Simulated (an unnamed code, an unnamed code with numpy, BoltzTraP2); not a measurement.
# MgO: band edges, effective masses and transport, part 2 of 3

How do electrons and holes move in MgO? Find the band edges, their curvature and the transport coefficients against doping.

unnamed code; DFT PBEsol, scalar-relativistic, plane waves, PAW.

So far, gap on the ground-state mesh (eV): step 2 (a first look on a coarse mesh) 2.92; step 3 (relaxation) 3.14; step 5 (bands over the whole zone) 3.14; step 6 (curvature at the band edges) 3.14.

**7. Transport from the interpolated bands**

The bands are interpolated by star functions and summed on a fine mesh. With rigid bands and one relaxation time τ, the Seebeck coefficient is free of τ and the conductivities scale with it.

This step: DFT PBEsol, scalar-relativistic, plane waves, PAW (unnamed code with numpy post-processing).

This step gave:

```
hole density-of-states mass at 300 K     : 7.37 m_e, all valleys
electron density-of-states mass at 300 K : 0.303 m_e, all valleys; rough where light
gap used                                 : 3.142 eV
```

Rigid bands, constant relaxation time; rows that the mesh does not resolve are left out; y agrees with x. Transport, by row, the first 40 of 45 rows:

```
T (K)  doping (cm^-3, + holes)  mu - E_VBM (eV)  S x (uV/K)  S z (uV/K)  sigma/tau x (1/(Ω m s))  sigma/tau z (1/(Ω m s))  kappa_e/tau x (W/(m K s))  kappa_e/tau z (W/(m K s))  S² sigma/tau x (W/(m K² s))  S² sigma/tau z (W/(m K² s))  R_H, B along z (cm³/C)  Lorenz number (1e-8 V²/K²)  conductivity mass (m_e)  minority/majority carriers  mean S with tau ~ 1/DOS (uV/K)
  300                 -1.00e21            4.078        -9.9       -11.3                  5.75e19                  6.18e19                    4.17e14                    4.47e14                       5.62e9                       7.93e9                -0.00625                        2.41                    0.478                    1.60e-69                            -2.9
  300                 -3.00e20            3.614       -22.3         -22                  2.14e19                  2.25e19                    1.53e14                    1.66e14                      1.07e10                      1.09e10                 -0.0207                        2.41                    0.389                    3.30e-61                           -12.1
  300                 -1.00e20            3.382       -44.4       -44.7                  7.92e18                  8.43e18                    5.59e13                    5.95e13                      1.56e10                      1.68e10                 -0.0625                        2.35                    0.348                    7.80e-57                           -24.2
  300                 -3.00e18            3.139      -249.6      -250.6                  2.65e17                  2.82e17                    1.51e12                    1.60e12                      1.65e10                      1.77e10                   -2.07                        1.89                    0.312                    3.10e-51                          -208.4
  300                 -1.00e18            3.107      -340.8      -341.7                  8.88e16                  9.45e16                    4.94e11                    5.25e11                      1.03e10                      1.10e10                    -6.2                        1.85                    0.311                    3.30e-50                          -298.1
  300                 -1.00e17            3.045      -537.6      -538.5                  8.90e15                  9.46e15                    4.89e10                    5.21e10                       2.57e9                       2.74e9                     -62                        1.83                     0.31                    3.50e-48                          -494.1
  300                  1.00e17           0.2203       968.6         956                  2.11e14                  6.22e15                     1.47e9                    3.22e10                       1.98e8                       5.69e9                     102                        1.76                     1.27                    3.50e-48                           909.5
  300                  1.00e18           0.1607       770.2       757.6                  2.11e15                  6.22e16                    1.47e10                    3.22e11                       1.25e9                      3.57e10                    10.2                        1.76                     1.27                    3.50e-50                           711.1
  300                  3.00e18           0.1323       675.6       662.9                  6.32e15                  1.87e17                    4.41e10                    9.65e11                       2.89e9                      8.21e10                     3.4                        1.76                     1.27                    3.90e-51                           616.5
  300                  1.00e19           0.1011         572       559.3                  2.11e16                  6.22e17                    1.47e11                    3.22e12                       6.89e9                      1.95e11                    1.02                        1.76                     1.27                    3.50e-52                             513
  300                  3.00e19           0.0723       477.8       464.9                  6.32e16                  1.87e18                    4.41e11                    9.66e12                      1.44e10                      4.04e11                   0.344                        1.76                     1.27                    3.80e-53                           419.1
  300                  1.00e20             0.04       375.9       362.1                  2.11e17                  6.23e18                    1.48e12                    3.22e13                      2.98e10                      8.16e11                   0.106                        1.77                     1.27                    3.30e-54                           317.9
  300                  3.00e20           0.0084         286       269.9                  6.32e17                  1.87e19                    4.50e12                    9.72e13                      5.17e10                      1.36e12                  0.0382                        1.77                     1.27                    3.20e-55                             230
  300                  1.00e21          -0.0338       197.3       172.9                  2.14e18                  6.22e19                    1.56e13                    3.30e14                      8.33e10                      1.86e12                  0.0152                        1.81                     1.27                    1.90e-56                             145
  600                 -1.00e21            4.074       -22.5         -23                  5.72e19                  6.14e19                    8.29e14                    8.90e14                      2.89e10                      3.23e10                -0.00627                        2.42                    0.481                    8.70e-35                            -6.5
  600                 -3.00e20            3.608       -44.9         -45                  2.11e19                  2.25e19                    2.97e14                    3.17e14                      4.25e10                      4.54e10                 -0.0209                        2.35                    0.392                    2.40e-30                           -22.5
  600                 -1.00e20            3.372       -85.4       -85.3                  7.81e18                  8.31e18                    1.03e14                    1.10e14                      5.70e10                      6.05e10                 -0.0626                        2.19                    0.353                    6.90e-28                           -53.6
  600                 -3.00e19            3.228      -156.8      -156.4                  2.47e18                  2.64e18                    2.97e13                    3.17e13                      6.08e10                      6.45e10                  -0.209                           2                    0.334                    3.70e-26                          -118.8
  600                 -1.00e19            3.145      -239.4      -239.1                  8.41e17                  8.98e17                    9.61e12                    1.02e13                      4.82e10                      5.13e10                  -0.625                         1.9                    0.328                    5.60e-25                          -196.4
  600                 -3.00e18            3.073      -338.4      -338.3                  2.54e17                  2.72e17                    2.84e12                    3.02e12                      2.91e10                      3.11e10                   -2.08                        1.86                    0.325                    7.50e-24                          -293.3
  600                 -1.00e18            3.013      -431.7      -431.7                  8.50e16                  9.07e16                    9.42e11                    1.00e12                      1.58e10                      1.69e10                   -6.24                        1.84                    0.324                    7.20e-23                            -386
  600                 -1.00e17            2.893      -629.5      -629.5                  8.51e15                  9.08e15                    9.40e10                    9.98e10                       3.37e9                       3.60e9                   -62.4                        1.84                    0.324                    7.30e-21                          -583.5
  600                  1.00e17           0.4956        1079        1030                  2.61e14                  5.95e15                     3.54e9                    5.45e10                       3.04e8                       6.31e9                     288                        1.59                     1.31                    7.40e-21                            1003
  600                  1.00e18           0.3765       880.2       831.1                  2.61e15                  5.95e16                    3.54e10                    5.45e11                       2.02e9                      4.11e10                    28.8                        1.59                     1.31                    7.30e-23                           804.4
  600                  3.00e18           0.3197       785.5       736.5                  7.83e15                  1.78e17                    1.06e11                    1.64e12                       4.83e9                      9.68e10                    9.61                        1.59                     1.31                    8.20e-24                           709.7
  600                  1.00e19           0.2574       681.8       632.7                  2.61e16                  5.95e17                    3.54e11                    5.46e12                      1.21e10                      2.38e11                    2.89                        1.59                     1.31                    7.30e-25                           606.1
  600                  3.00e19           0.2003       587.2       538.1                  7.84e16                  1.78e18                    1.06e12                    1.64e13                      2.70e10                      5.17e11                   0.963                        1.59                     1.31                    8.10e-26                           511.6
  600                  1.00e20           0.1372       483.9       434.5                  2.62e17                  5.94e18                    3.55e12                    5.47e13                      6.14e10                      1.12e12                   0.291                        1.59                     1.31                    7.20e-27                           408.4
  600                  3.00e20           0.0779       390.2       340.4                  7.94e17                  1.78e19                    1.07e13                    1.65e14                      1.21e11                      2.06e12                  0.0986                         1.6                     1.31                    7.60e-28                           315.5
  600                  1.00e21           0.0071       289.6       238.3                  2.74e18                  5.88e19                    3.66e13                    5.61e14                      2.30e11                      3.34e12                  0.0312                        1.64                     1.32                    5.80e-29                             217
  900                 -3.00e20            3.599       -66.6       -66.8                  2.09e19                  2.22e19                    4.24e14                    4.52e14                      9.26e10                      9.92e10                 -0.0209                        2.26                    0.397                    6.10e-20                           -34.6
  900                 -1.00e20            3.355      -120.6      -120.5                  7.66e18                  8.15e18                    1.43e14                    1.52e14                      1.11e11                      1.18e11                 -0.0627                        2.08                     0.36                    4.30e-18                           -81.2
  900                 -3.00e19            3.193      -203.5      -203.2                  2.40e18                  2.56e18                    4.17e13                    4.45e13                      9.95e10                      1.06e11                  -0.209                        1.93                    0.344                    1.10e-16                          -159.3
  900                 -1.00e19            3.087      -291.1      -290.9                  8.13e17                  8.67e17                    1.37e13                    1.46e13                      6.89e10                      7.34e10                  -0.627                        1.87                    0.339                    1.40e-15                          -244.4
  900                 -3.00e18            2.986      -392.2        -392                  2.45e17                  2.62e17                    4.08e12                    4.34e12                      3.78e10                      4.02e10                   -2.09                        1.84                    0.337                    1.70e-14                          -344.5
  900                 -1.00e18            2.898      -486.1      -485.9                  8.19e16                  8.74e16                    1.36e12                    1.44e12                      1.94e10                      2.06e10                   -6.26                        1.84                    0.336                    1.50e-13                            -438
  900                 -1.00e17            2.719      -684.2        -684                  8.20e15                  8.74e15                    1.35e11                    1.44e11                       3.84e9                       4.09e9                   -62.6                        1.83                    0.336                    1.60e-11                            -636
  900                  1.00e17           0.7887        1130        1070                  3.20e14                  5.63e15                     6.19e9                    7.35e10                       4.08e8                       6.44e9                     338                        1.52                     1.35                    1.60e-11                            1050
  900                  1.00e18           0.6101       931.2       871.3                  3.20e15                  5.63e16                    6.19e10                    7.35e11                       2.77e9                      4.27e10                    33.8                        1.52                     1.35                    1.60e-13                           851.9
  900                  3.00e18           0.5249       836.5       776.6                  9.59e15                  1.69e17                    1.86e11                    2.21e12                       6.71e9                      1.02e11                    11.3                        1.52                     1.35                    1.70e-14                           757.2
```

Mean of the diagonal. The Seebeck coefficient by p-type doping:

```
p-type doping (cm^-3)  300 K (μV/K)  600 K (μV/K)  900 K (μV/K)
               1.0e17           964          1062          1110
               1.0e18           766           864           911
               3.0e18           671           769           816
               1.0e19           568           665           713
               3.0e19           474           571           618
               1.0e20           371           467           514
               3.0e20           281           374           420
               1.0e21           189           272           317
```

Density of states against energy, zero at the valence-band maximum; read off at these points:

energy (eV), density of states (states/eV/cell) and a bar:
```
    -1.40       1.58 #######################
    -1.20       1.92 ###########################
    -1.00       1.97 ############################
    -0.90       2.11 ##############################
    -0.80       1.72 ########################
    -0.60       1.58 ######################
    -0.40       1.24 ##################
    -0.20       1.09 ###############
     0.00       0.16 ##
     0.20       0.00 
     0.40       0.00 
     0.60       0.00 
     0.80       0.00 
     1.00       0.00 
     1.20       0.00 
     1.40       0.00 
     1.60       0.00 
     1.80       0.00 
     2.00       0.00 
     2.20       0.00 
     2.40       0.00 
     2.60       0.00 
     2.80       0.00 
     3.00       0.00 
     3.20       0.01 
     3.40       0.01 
     3.60       0.02 
     3.80       0.03 
     4.00       0.03 
     4.20       0.04 #
     4.40       0.05 #
     4.60       0.07 #
```

Settings: bands on 18×18×18 points, 2332 star functions (5 a point), sums on 105×105×99; no shift of the gap.

The thermal density-of-states mass of electrons, 0.30 mₑ, agrees with 0.30 mₑ from the curvature and the valley count.

Wall times in the study that this comes from, which may hold more runs than are used here (unnamed code, PBEsol, MgO, 2 atoms, cutoff 420 eV), all on 2 threads of Arm Neoverse V2, shared host:

| run | k-mesh | dense mesh | runs | wall time |
| --- | --- | --- | --- | --- |
| SCF | 9×9×6 | – | 1 | 0.66 s |
| cell relaxation | 9×9×8 | – | 2 | 1.9 to 7.5 s each |
| SCF | 9×9×8 | – | 1 | 0.82 s |
| SCF, dense-mesh levels and bands, from a saved state | 9×9×8 | 18×18×18 | 1 | 4.8 s |
| SCF and states at listed k-points, from a saved state | 9×9×8 | – | 1 | 2.6 s |

[end of part 2 of 3]

[Launcher and loader lines and one remark on files are left out of these logs.]

[Logs are printed without paths, hosts, clocks, repeated set-up lines and the standing remarks that a program may print on its own settings, such as how far it seeks lower states.]

[Hosts, paths, dates, database ids (printed as entryN), source tags and the programs' standing remarks are cut or masked in the printed files.]
